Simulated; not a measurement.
## Se_S (−1) in a 54-atom cell of ZnS (F-43m)

Wanted: the geometry of Se_S at charge −1 in ZnS (F-43m), and the states that it brings. We take a cell of 54 host atoms with 1 S taken out and 1 Se put in.

Program: an electronic-structure code. Level of theory: plane-wave PAW DFT, r2SCAN; relaxation and single points of a defect supercell at fixed charge in a uniform background. Results are calculated unless marked as measured.

### 1. The starting structure

The cell holds 54 atoms: 27 Zn, 26 S and 1 Se. Its edges and angles: a = 11.435 Å, b = 11.435 Å, c = 11.435 Å, α = 60.0°, β = 60.0°, γ = 60.0°. It derives from ZnS (space group F-43m). Nearest the centre at fractional (0.250, 0.583, 0.583): Se10 at 0.00 Å, Zn35 at 2.33 Å, Zn17 at 2.33 Å, Zn33 at 2.33 Å, Zn29 at 2.33 Å, S16 at 3.81 Å, S12 at 3.81 Å, S52 at 3.81 Å. The cell carries charge −1.

Known beforehand: the electronic dielectric constant, 6.09, and the static one, 9.21, computed on the host (DFPT, PBEsol, on the r2SCAN cell), and a cell off the functional's own equilibrium shifts the ionic part.

The cell's shortest repeat is 11.4 Å.

Spin is on, and the cell's moment is fixed at 1 μB.

### 2. Geometry, r2SCAN

Each atom starts 0.05 Å or so off its site in a random direction: a symmetric start keeps its symmetry, and would miss off-centre moves and Jahn–Teller distortions. Forces are taken at one point at (¼, ¼, ¼). The cell holds 1 electron more than the neutral one, with a uniform background that keeps it neutral on the whole. The electron count is odd, so at least one spin is unpaired; this run locks the moment at 1 μB.

qm1_M1.relax/input.yaml

```yaml
crystal:
  lattice:
    - [0.0, 8.08548368, 8.08548368]
    - [8.08548368, 0.0, 8.08548368]
    - [8.08548368, 8.08548368, 0.0]
  atoms:
    - { symbol: Zn, position: [0.0, 0.0, 0.0] }
    - { symbol: S, position: [0.25, 0.25, 0.25] }
    - { symbol: Zn, position: [0.0, 0.0, 0.33333333] }
    - { symbol: S, position: [0.25, 0.25, 0.58333333] }
    - { symbol: Zn, position: [0.0, 0.0, 0.66666667] }
    - { symbol: S, position: [0.25, 0.25, 0.91666667] }
    - { symbol: Zn, position: [0.0, 0.33333333, 0.0] }
    - { symbol: S, position: [0.25, 0.58333333, 0.25] }
    - { symbol: Zn, position: [0.0, 0.33333333, 0.33333333] }
    - { symbol: Se, position: [0.25, 0.58333333, 0.58333333] }
    - { symbol: Zn, position: [0.0, 0.33333333, 0.66666667] }
    - { symbol: S, position: [0.25, 0.58333333, 0.91666667] }
    - { symbol: Zn, position: [0.0, 0.66666667, 0.0] }
    - { symbol: S, position: [0.25, 0.91666667, 0.25] }
    - { symbol: Zn, position: [0.0, 0.66666667, 0.33333333] }
    - { symbol: S, position: [0.25, 0.91666667, 0.58333333] }
    - { symbol: Zn, position: [0.0, 0.66666667, 0.66666667] }
    - { symbol: S, position: [0.25, 0.91666667, 0.91666667] }
    - { symbol: Zn, position: [0.33333333, 0.0, 0.0] }
    - { symbol: S, position: [0.58333333, 0.25, 0.25] }
    - { symbol: Zn, position: [0.33333333, 0.0, 0.33333333] }
    - { symbol: S, position: [0.58333333, 0.25, 0.58333333] }
    - { symbol: Zn, position: [0.33333333, 0.0, 0.66666667] }
    - { symbol: S, position: [0.58333333, 0.25, 0.91666667] }
    - { symbol: Zn, position: [0.33333333, 0.33333333, 0.0] }
    - { symbol: S, position: [0.58333333, 0.58333333, 0.25] }
    - { symbol: Zn, position: [0.33333333, 0.33333333, 0.33333333] }
    - { symbol: S, position: [0.58333333, 0.58333333, 0.58333333] }
    - { symbol: Zn, position: [0.33333333, 0.33333333, 0.66666667] }
    - { symbol: S, position: [0.58333333, 0.58333333, 0.91666667] }
    - { symbol: Zn, position: [0.33333333, 0.66666667, 0.0] }
    - { symbol: S, position: [0.58333333, 0.91666667, 0.25] }
    - { symbol: Zn, position: [0.33333333, 0.66666667, 0.33333333] }
    - { symbol: S, position: [0.58333333, 0.91666667, 0.58333333] }
    - { symbol: Zn, position: [0.33333333, 0.66666667, 0.66666667] }
    - { symbol: S, position: [0.58333333, 0.91666667, 0.91666667] }
    - { symbol: Zn, position: [0.66666667, 0.0, 0.0] }
    - { symbol: S, position: [0.91666667, 0.25, 0.25] }
    - { symbol: Zn, position: [0.66666667, 0.0, 0.33333333] }
    - { symbol: S, position: [0.91666667, 0.25, 0.58333333] }
    - { symbol: Zn, position: [0.66666667, 0.0, 0.66666667] }
    - { symbol: S, position: [0.91666667, 0.25, 0.91666667] }
    - { symbol: Zn, position: [0.66666667, 0.33333333, 0.0] }
    - { symbol: S, position: [0.91666667, 0.58333333, 0.25] }
    - { symbol: Zn, position: [0.66666667, 0.33333333, 0.33333333] }
    - { symbol: S, position: [0.91666667, 0.58333333, 0.58333333] }
    - { symbol: Zn, position: [0.66666667, 0.33333333, 0.66666667] }
    - { symbol: S, position: [0.91666667, 0.58333333, 0.91666667] }
    - { symbol: Zn, position: [0.66666667, 0.66666667, 0.0] }
    - { symbol: S, position: [0.91666667, 0.91666667, 0.25] }
    - { symbol: Zn, position: [0.66666667, 0.66666667, 0.33333333] }
    - { symbol: S, position: [0.91666667, 0.91666667, 0.58333333] }
    - { symbol: Zn, position: [0.66666667, 0.66666667, 0.66666667] }
    - { symbol: S, position: [0.91666667, 0.91666667, 0.91666667] }
  host:
    repeats: [3, 3, 3]
    atoms:
      - { symbol: Zn, position: [0.0, 0.0, 0.0] }
      - { symbol: S, position: [0.75, 0.75, 0.75] }
total_charge: -1
basis:
  ecutwfc: 500
  xc_grid: 2
hamiltonian:
  xc: r2scan
  pseudopotentials: { kind: paw, paw: { folder: soft_1 } }
kpoints:
  mp_grid: { grid: [1, 1, 1], shift: [0.25, 0.25, 0.25] }
magnetization:
  spin_polarized: true
  initial_magnetization: 1
  spin_locking: { lock_magnetization: hard }
scf:
  occupations: { method: fixed }
  max_iter: 100
output:
  forces: true
  charged_corrections:
    epsilon: 6.09
    static_epsilon: 9.21
    defect_position: [0.25, 0.583333, 0.583333]
relax:
  f_tol: 0.02
  max_steps: 80
  random_displacement: { amplitude: 0.05, seed: 9843 }
checkpoint:
  write: "../qm1_M1.relax.run"
  compress: false
  write_wavefunctions: true
  write_every: 100000
```

Started as:

```console
dft run input.yaml --threads 4 --pin off --max-ram 15073MiB --backend cpu --events-out ev --progress --plain --runs-dir out
```

Numbers of over 12 decimals in the logs are rounded to 6 here.

The program printed:

```text
[... repeated set-up lines and file paths are left out, and long positions are rounded to six places ...]
Warning: This run holds its total moment fixed (magnetization.spin_locking.lock_magnetization: hard) and mixes its density by anderson or broyden (scf.mixing.algorithm, typed or taken by auto). [...]
Engine: dft, aarch64-unknown-linux-gnu
Pseudopotentials: kind: paw
Pseudopotential: Zn, paw, valence charge 12, recommended cutoff 500 eV (meta_gga), soft_1/Zn.paw
Pseudopotential: S, paw, valence charge 6, recommended cutoff 500 eV (meta_gga), soft_1/S.paw
Pseudopotential: Se, paw, valence charge 16, recommended cutoff 500 eV (meta_gga), soft_1/Se.paw
Functional definition: r2SCAN
  parameter k0 = 0.174
  parameter k1 = 0.065
  parameter a1 = 4.9479
  exchange = r2scan_x(k0 = k0, k1 = k1, a1 = a1)
  correlation = r2scan_c
Crystal: 54 atoms, lattice volume = 1057.178 Å³
Basis set: ecut = 500 eV, 26813 PW (Γ), exchange–correlation on 180×180×180 points (8 copies of the dense FFT grid, shifted against one another)
Bands: 303, of which v1, the nominal top of the filled ones, is band 249 counted from 1 (248 counted from 0)
Symmetry: 1 space group operations
k-points: 1
Non-local potential: Zn, projectors of the file, l = 0: 2, l = 1: 2, l = 2: 3, l = 3: 1
Non-local potential: S, projectors of the file, l = 0: 2, l = 1: 2, l = 2: 1
Non-local potential: Se, projectors of the file, l = 0: 2, l = 1: 2, l = 2: 3, l = 3: 1
PAW form: soft (Blöchl's): semilocal exchange-correlation on the pseudo side does not see the compensation charge
PAW frozen core: Zn, regenerated for the run's functional (the file was generated under x = pbe(κ = 0.804, μ = 0.219515), c = pbe(β = 0.066725))
PAW frozen core: S, regenerated for the run's functional (the file was generated under x = pbe(κ = 0.804, μ = 0.219515), c = pbe(β = 0.066725))
PAW frozen core: Se, regenerated for the run's functional (the file was generated under x = pbe(κ = 0.804, μ = 0.219515), c = pbe(β = 0.066725))
PAW one-centre angular grid: Zn, 590 points (default); XC on 160 Gauss nodes
PAW one-centre angular grid: S, 302 points (default); XC on 160 Gauss nodes
PAW one-centre angular grid: Se, 590 points (default); XC on 160 Gauss nodes
Initial density: superposition of atomic densities (chi_scale 0.1, normalization cell, long waves kept (reshape's long-wave potential 0.09 eV rms))
Starting moments: Σ|m| = 1 μB on 54 of 54 sites
Initial wavefunctions: pseudopotential atomic-orbital guess
Functional: x = r2scan, c = r2scan; τ floored in thin density (d = 2e-4 eV/Å³)
iter 1 solved again at ethr=2.98e-3 eV; its pass at ethr=3.10e-3 eV (dr2=1.48e1 eV) is discarded
SCF iter   1: F=—  HF=-118863.890389 eV  |F-HF|=—  |Δ(HF+E_count)|=         —  Δρ=2.48e-2 (↑2.28e-2 ↓2.48e-2)  dr2=1.49e1  dr2_τ=1.12e-1  dr2_m=1.69e-2  M=1.000 μB ∫|m|=1.001 μB  β_m=1.20  ethr=2.98e-3  ⟨swp⟩=1.0  Hψ=2880  notcnv=0  defer=98
preconditioner: auto → Resta (q_TF=auto, 2.406 Å⁻¹)  ε∞=5.5  [insulator: Δε(μ)=0.734 eV  Ē_g=11.875 eV  n_scr=258 (ndim 8)  ℏωp=25.2 eV  f_vac=0.000  ε∞_Penn≈5.5]
spin=Collinear: Resta preconditioning applied to the charge; magnetization (m = ρ↑ − ρ↓) channel mixes plain (no charge-response kernel on spin).
SCF iter   2: F=—  HF=-118863.113866 eV  |F-HF|=—  |Δ(HF+E_count)|=   7.77e-1  Δρ=1.47e-2 (↑1.47e-2 ↓1.46e-2)  dr2=6.46e0  dr2_τ=1.03e-2  dr2_m=1.97e-4  M=1.000 μB ∫|m|=1.031 μB  β_m=1.20  ethr=2.98e-3  ⟨swp⟩=3.0  Hψ=947  notcnv=0  defer=104  κ⁻¹=1.0e0(r=1)
SCF iter   3: F=—  HF=-118862.893689 eV  |F-HF|=—  |Δ(HF+E_count)|=   2.20e-1  Δρ=5.31e-3 (↑5.31e-3 ↓5.28e-3)  dr2=1.03e0  dr2_τ=2.78e-3  dr2_m=1.05e-3  M=1.000 μB ∫|m|=1.063 μB  β_m=1.20  ethr=1.30e-3  ⟨swp⟩=3.0  Hψ=1170  notcnv=0  defer=104  κ⁻¹=4.1e-2(r=2)
SCF iter   4: F=—  HF=-118862.880431 eV  |F-HF|=—  |Δ(HF+E_count)|=   1.33e-2  Δρ=2.03e-3 (↑1.81e-3 ↓2.03e-3)  dr2=1.23e-1  dr2_τ=7.42e-4  dr2_m=9.99e-4  M=1.000 μB ∫|m|=1.075 μB  β_m=1.20  ethr=2.06e-4  ⟨swp⟩=3.0  Hψ=1011  notcnv=0  defer=105  κ⁻¹=8.7e-3(r=3)
SCF iter   5: F=—  HF=-118862.908559 eV  |F-HF|=—  |Δ(HF+E_count)|=   2.81e-2  Δρ=1.26e-3 (↑1.26e-3 ↓1.18e-3)  dr2=5.05e-2  dr2_τ=2.04e-4  dr2_m=1.33e-4  M=1.000 μB ∫|m|=1.076 μB  β_m=1.20  ethr=2.47e-5  ⟨swp⟩=2.0  Hψ=510  notcnv=0  defer=105  κ⁻¹=2.4e-3(r=4)
SCF iter   6: F=—  HF=-118862.917884 eV  |F-HF|=—  |Δ(HF+E_count)|=   9.32e-3  Δρ=4.18e-4 (↑3.48e-4 ↓4.18e-4)  dr2=4.09e-3  dr2_τ=3.91e-5  dr2_m=6.77e-5  M=1.000 μB ∫|m|=1.077 μB  β_m=1.20  ethr=1.02e-5  ⟨swp⟩=2.0  Hψ=997  notcnv=0  defer=105  κ⁻¹=2.9e-4(r=5)
SCF iter   7: F=—  HF=-118862.918413 eV  |F-HF|=—  |Δ(HF+E_count)|=   5.29e-4  Δρ=3.01e-4 (↑3.01e-4 ↓2.93e-4)  dr2=2.30e-3  dr2_τ=1.61e-5  dr2_m=1.75e-6  M=1.000 μB ∫|m|=1.076 μB  β_m=1.20  ethr=8.22e-7  ⟨swp⟩=2.0  Hψ=616  notcnv=0  defer=105  κ⁻¹=3.6e-5(r=6)
SCF iter   8: F=—  HF=-118862.919270 eV  |F-HF|=—  |Δ(HF+E_count)|=   8.57e-4  Δρ=9.27e-5 (↑9.27e-5 ↓9.05e-5)  dr2=2.18e-4  dr2_τ=1.65e-6  dr2_m=5.43e-7  M=1.000 μB ∫|m|=1.075 μB  β_m=1.20  ethr=4.63e-7  ⟨swp⟩=2.0  Hψ=1010  notcnv=0  defer=105  κ⁻¹=3.9e-6(r=7)
SCF iter   9: F=—  HF=-118862.919320 eV  |F-HF|=—  |Δ(HF+E_count)|=   4.96e-5  Δρ=8.77e-5 (↑8.77e-5 ↓8.65e-5)  dr2=1.67e-4  dr2_τ=8.83e-7  dr2_m=9.17e-8  M=1.000 μB ∫|m|=1.075 μB  β_m=1.20  ethr=4.38e-8  ⟨swp⟩=2.5  Hψ=1001  notcnv=0  defer=105  κ⁻¹=9.3e-7(r=8)
SCF iter  10: F=—  HF=-118862.919263 eV  |F-HF|=—  |Δ(HF+E_count)|=   5.72e-5  Δρ=3.60e-5 (↑3.60e-5 ↓3.56e-5)  dr2=3.81e-5  dr2_τ=2.45e-7  dr2_m=9.40e-8  M=1.000 μB ∫|m|=1.075 μB  β_m=1.20  ethr=3.37e-8  ⟨swp⟩=2.0  Hψ=760  notcnv=0  defer=105  κ⁻¹=6.8e-7(r=8)
SCF iter  11: F=-118862.919222 eV  HF=-118862.919223 eV  |F-HF|=7.42e-7  |Δ(HF+E_count)|=   3.94e-5  Δρ=1.11e-5 (↑1.10e-5 ↓1.11e-5)  dr2=3.24e-6  dr2_τ=1.96e-8  dr2_m=3.43e-8  M=1.000 μB ∫|m|=1.075 μB  ethr=2.01e-9  ⟨swp⟩=4.0  Hψ=2041  notcnv=0
SCF 1 converged in 11 iterations: F = -118862.919222 eV  dr2 = 3.24e-6
  greatest PAW one-centre occupation: 1.000 electrons in one spin orbital (limit 2), on the Se atom at site 9 (counted from 0), in its partial waves of l = 2
relax step   1: F+E_penalty+E_count = -118862.91922236 eV  Δ(F+E_penalty+E_count) = +0.000e0 eV  max|allowed force component| = 8.006e-1 eV/Å  Δτ_max = 0.0000 Å  (11 SCF iters, dr2 threshold 1.00e-5 eV, accepted)
[... the SCF cycles and remarks between the steps are left out from here to the last step ...]
relax step   2: F+E_penalty+E_count = -118863.47214537 eV  Δ(F+E_penalty+E_count) = -5.529e-1 eV  max|allowed force component| = 3.582e-1 eV/Å  Δτ_max = 0.0676 Å  (7 SCF iters, dr2 threshold 4.01e-5 eV, accepted)
relax step   3: F+E_penalty+E_count = -118863.65935702 eV  Δ(F+E_penalty+E_count) = -1.872e-1 eV  max|allowed force component| = 5.069e-2 eV/Å  Δτ_max = 0.0704 Å  (9 SCF iters, dr2 threshold 8.02e-6 eV, accepted)
relax step   4: F+E_penalty+E_count = -118863.66057734 eV  Δ(F+E_penalty+E_count) = -1.220e-3 eV  max|allowed force component| = 3.104e-2 eV/Å  Δτ_max = 0.0205 Å  (9 SCF iters, accepted)
relax step   5: F+E_penalty+E_count = -118863.66147682 eV  Δ(F+E_penalty+E_count) = -8.995e-4 eV  max|allowed force component| = 3.541e-2 eV/Å  Δτ_max = 0.0077 Å  (8 SCF iters, accepted)
relax step   6: F+E_penalty+E_count = -118863.66225812 eV  Δ(F+E_penalty+E_count) = -7.813e-4 eV  max|allowed force component| = 3.815e-3 eV/Å  Δτ_max = 0.0030 Å  (6 SCF iters, dr2 threshold 4.70e-7 eV, accepted)
iter 1 solved again at ethr=2.13e-11 eV; its pass at ethr=3.10e-3 eV (dr2=1.06e-7 eV) is discarded
SCF iter   1: F=—  HF=-118863.662258 eV  |F-HF|=—  |Δ(HF+E_count)|=         —  Δρ=1.61e-6 (↑1.37e-6 ↓1.61e-6)  dr2=1.06e-7  dr2_τ=5.05e-10  dr2_m=1.99e-9  M=1.000 μB ∫|m|=1.074 μB  β_m=1.20  ethr=2.13e-11  ⟨swp⟩=1.0  Hψ=1556  notcnv=0  defer=98
SCF iter   2: F=-118863.662258 eV  HF=-118863.662258 eV  |F-HF|=4.23e-8  |Δ(HF+E_count)|=   3.95e-8  Δρ=1.14e-6 (↑1.14e-6 ↓1.09e-6)  dr2=6.32e-8  dr2_τ=1.46e-10  dr2_m=8.01e-11  M=1.000 μB ∫|m|=1.074 μB  ethr=2.01e-11  ⟨swp⟩=2.0  Hψ=2097  notcnv=0
SCF 7 converged in 2 iterations: F = -118863.662258 eV  dr2 = 6.32e-8
relax step   7: F+E_penalty+E_count = -118863.66225814 eV  Δ(F+E_penalty+E_count) = -1.928e-8 eV  max|allowed force component| = 3.841e-3 eV/Å  Δτ_max = 0.0000 Å  (2 SCF iters, accepted)
NSCF: frozen V_eff on 1 k-points
the band table was solved once a step of the walk had ended and its energy, with any forces and stress, was formed, with the checks that follow a solve (2670 applications of the Hamiltonian). They found nothing against the state; [...]
iter 1 solved again at ethr=1.27e-11 eV; its pass at ethr=3.10e-3 eV (dr2=6.32e-8 eV) is discarded
SCF iter   1: F=—  HF=-118863.662258 eV  |F-HF|=—  |Δ(HF+E_count)|=         —  Δρ=1.14e-6 (↑1.14e-6 ↓1.09e-6)  dr2=6.31e-8  dr2_τ=1.47e-10  dr2_m=8.02e-11  M=1.000 μB ∫|m|=1.074 μB  β_m=1.20  ethr=1.27e-11  ⟨swp⟩=1.0  Hψ=1686  notcnv=0
SCF iter   2: F=-118863.662258 eV  HF=-118863.662258 eV  |F-HF|=2.74e-8  |Δ(HF+E_count)|=   2.43e-8  Δρ=8.97e-7 (↑8.88e-7 ↓8.97e-7)  dr2=3.92e-8  dr2_τ=9.11e-11  dr2_m=3.17e-12  M=1.000 μB ∫|m|=1.074 μB  ethr=1.27e-11  ⟨swp⟩=3.0  Hψ=1574  notcnv=0
SCF 8 converged in 2 iterations: F = -118863.662258 eV  dr2 = 3.92e-8
NSCF: frozen V_eff on 1 k-points
the band table was solved once a step of the walk had ended and its energy, with any forces and stress, was formed, with the checks that follow a solve (1825 applications of the Hamiltonian). They found nothing against the state; [...]
SCF converged after 2 iterations
Stability not checked: this state was not tested for a lower state beside it, because the mixer in use, unlike msr1, does not test its closes by its own steps (another_mixer; see scf.mixing.algorithm and scf.lower_state_search)
Magnetization: 1.0000 μB (249.0000 up, 248.0000 down)
Absolute magnetization: 1.0875 μB (∫|ρ↑−ρ↓|, with the PAW one-centre terms)
Spin contamination: 0.0003 ħ² per cell (⟨S²⟩ above its minimum at these occupations)
Per-site moments (μB) at R_I (Å): [(0.00739459, 0.959767), (0.013014, 0.959211), (0.00701917, 0.958932), [... 51 left out ...]
Free energy (F): -118863.662258 eV
Harris-Foulkes:  -118863.662258 eV  (|F-HF|=2.74e-8)
Internal energy: -118863.662258 eV  (E = F + TS)
E sigma→0 (E₀):  -118863.662258 eV
Fermi energy:    8.794516 (↑ 8.794516, ↓ 5.678000) eV
--- Per-component energies (eV) ---
  E_band       = -402.723722
  E_kinetic    = 6834.433033
  E_local      = -64243.709329  (includes V_loc(G=0)·N_el)
  E_nonlocal   = 22859.288012
  E_hartree    = 25014.450691
  E_xc         = -4166.954277
  E_vxc        = -3820.122567  (∫ρ·V_xc dr)
  E_paw        = -69928.027483  (= ΣΔE_a)
  E_vpaw       = -12247.234648  (= ΣTr[D̂ρ^β])
  E_aug_tail   = 0.001860  (compensation charges beyond the density's cutoff)
  E_vtau       = 185.717941  (kinetic-family band-sum trace: ∫τ·v_τ [+ j·A + Jᵃ·Aᵃ] dr)
  E_ewald      = -35223.595414
  E_core_change = -9.549350  (= ΣΔE_core)
  E_smearing   = -0.000000  (= −TS)
  E_closure    = 0.000000  (closes the sum)
  E_deformation_potential = -12.001078  (in the stress; not in F)
  Σ components = -118863.662258   (vs F -118863.662258, Δ=0.00e0)
--- Forces (eV/Å), atoms counted from 1 ---
  atom   1  Zn    -0.00007352    -0.00048758     0.00012771
  atom   2  S     -0.00051627    -0.00072162    -0.00059310
  [... 3 atoms left out ...]
  atom   6  S     -0.00004240     0.00385057    -0.00375988
  [... 3 atoms left out ...]
  atom  10  Se    -0.00231199    -0.00177996    -0.00096557
  [... 1 atom left out ...]
  atom  12  S     -0.00024821    -0.00018799     0.00058977
  [... 3 atoms left out ...]
  atom  16  S      0.00015944     0.00108828    -0.00086114
  atom  17  Zn    -0.00057697     0.00032783     0.00022022
  [... 11 atoms left out ...]
  atom  29  Zn     0.00051279    -0.00288064    -0.00069081
  [... 3 atoms left out ...]
  atom  33  Zn     0.00004152    -0.00000135    -0.00274461
  [... 1 atom left out ...]
  atom  35  Zn     0.00132078     0.00108614     0.00120280
  [... 12 atoms left out ...]
  atom  48  S      0.00090744    -0.00174632    -0.00068070
  [... 3 atoms left out ...]
  atom  52  S      0.00092010     0.00002483    -0.00206478
  [... 2 atoms left out ...]
  max |Σ_I F_I| component: 3.56e-4 eV/Å
--- Charged-cell corrections in eV (Makov–Payne, q = -1.000 e, ε = 9.210) ---
  F (periodic)     = -118863.662258  (uncorrected; the corrections below are reported, never added to it)
  E_corr1          = +0.221642  (monopole, q²α_M/2εL)
  F Makov-Payne    = -118863.440616  (F + E_corr1; no measured alignment; for a localised charge, not one spread in a band: unchecked)
  no potential alignment in this run, which stands beside a crystal: run the host's input off dft write-host-input, and read the two finished runs by dft place-levels (neither reads a slab, a wire or a sheet, whose cell leaves a vacuum)
--- Band table (eV) ---
  k-point 0 ↑: bands = ["-41.3981", "-41.3905", "-41.3905", "-41.3791", [... 295 left out ...] "12.9474", "12.9475", "12.9615", "13.0654"]
  k-point 0 ↓: bands = ["-41.3942", "-41.3870", "-41.3869", "-41.3765", [... 295 left out ...] "12.9811", "12.9813", "12.9956", "13.0943"]
--- Relaxed structure (7 steps of the walk, 7 accepted, 0 SCFs on fresh bases) ---
  F+E_penalty+E_count = -118863.66225814 eV   max|allowed force component| = 3.841e-3 eV/Å
  atoms:
    - { symbol: Zn, position: [-0.000761, 2.7487450636568564e-5, 0.000214] }
    - { symbol: S, position: [0.249365, 0.250325, 0.250483] }
    [... 3 atoms left out ...]
    - { symbol: S, position: [0.249208, 0.249150, 0.918780] }
    [... 3 atoms left out ...]
    - { symbol: Se, position: [0.249365, 0.583668, 0.583797] }
    [... 1 atom left out ...]
    - { symbol: S, position: [0.249200, 0.583463, 0.918787] }
    [... 3 atoms left out ...]
    - { symbol: S, position: [0.249208, 0.918644, 0.583601] }
    - { symbol: Zn, position: [-0.009901, 0.669691, 0.669814] }
    [... 11 atoms left out ...]
    - { symbol: Zn, position: [0.335460, 0.324411, 0.669807] }
    [... 3 atoms left out ...]
    - { symbol: Zn, position: [0.335447, 0.669692, 0.324531] }
    [... 1 atom left out ...]
    - { symbol: Zn, position: [0.335506, 0.669745, 0.669892] }
    [... 12 atoms left out ...]
    - { symbol: S, position: [0.914840, 0.583451, 0.918829] }
    [... 3 atoms left out ...]
    - { symbol: S, position: [0.914837, 0.918705, 0.583588] }
    [... 2 atoms left out ...]
```

It took 7.2 min on 4 threads of Arm Neoverse V1, shared host; peak memory 5 GiB; 29 min of CPU time.

Step by step:

```csv
step,energy less that of the first step (eV),largest force component (eV/Å)
1,0.0000,0.8006
2,-0.5529,0.3582
3,-0.7401,0.0507
4,-0.7414,0.0310
5,-0.7423,0.0354
6,-0.7430,0.0038
7,-0.7430,0.0038
```

The atoms that moved most (Å, from the sites as typed, ahead of the random displacement, the mean shift of all atoms taken out):

```csv
atom,dx,dy,dz,length
Zn17,0.045,-0.052,-0.051,0.086
Zn33,-0.051,-0.051,0.046,0.086
Zn29,-0.051,0.046,-0.051,0.085
Zn35,0.047,0.047,0.047,0.081
S28,-0.001,0.014,0.014,0.020
S16,0.014,-0.001,0.014,0.020
S12,0.014,0.014,-0.001,0.019
S52,0.014,-0.010,0.006,0.018
```

The largest force component ends at 0.0038 eV/Å, within the tolerance of 0.02 eV/Å. The energy fell by 0.74 eV, counted from the randomly displaced start.

Neighbours of Se10 at the end:

```csv
atom,distance (Å)
Zn35,2.412
Zn29,2.421
Zn17,2.421
Zn33,2.421
S6,3.828
S14,3.828
S48,3.828
S52,3.828
S16,3.828
S22,3.828
S12,3.828
S26,3.828
S28,3.829
S4,3.829
S8,3.829
S46,3.829
```

(Part 1 of 2 ends here.)

[Logs are printed without paths, hosts, clocks, repeated set-up lines and the standing remarks that a program may print on its own settings, such as how far it seeks lower states.]

[Hosts, paths, dates, database ids (printed as entryN), source tags and the programs' standing remarks are cut or masked in the printed files.]

[A defect's name tells the site on which it was built; relaxed atoms can leave that site.]

[For some hosts the program warned that the k-mesh of the response run may be too coarse for force constants and the static dielectric constant; such warnings are not shown here.]
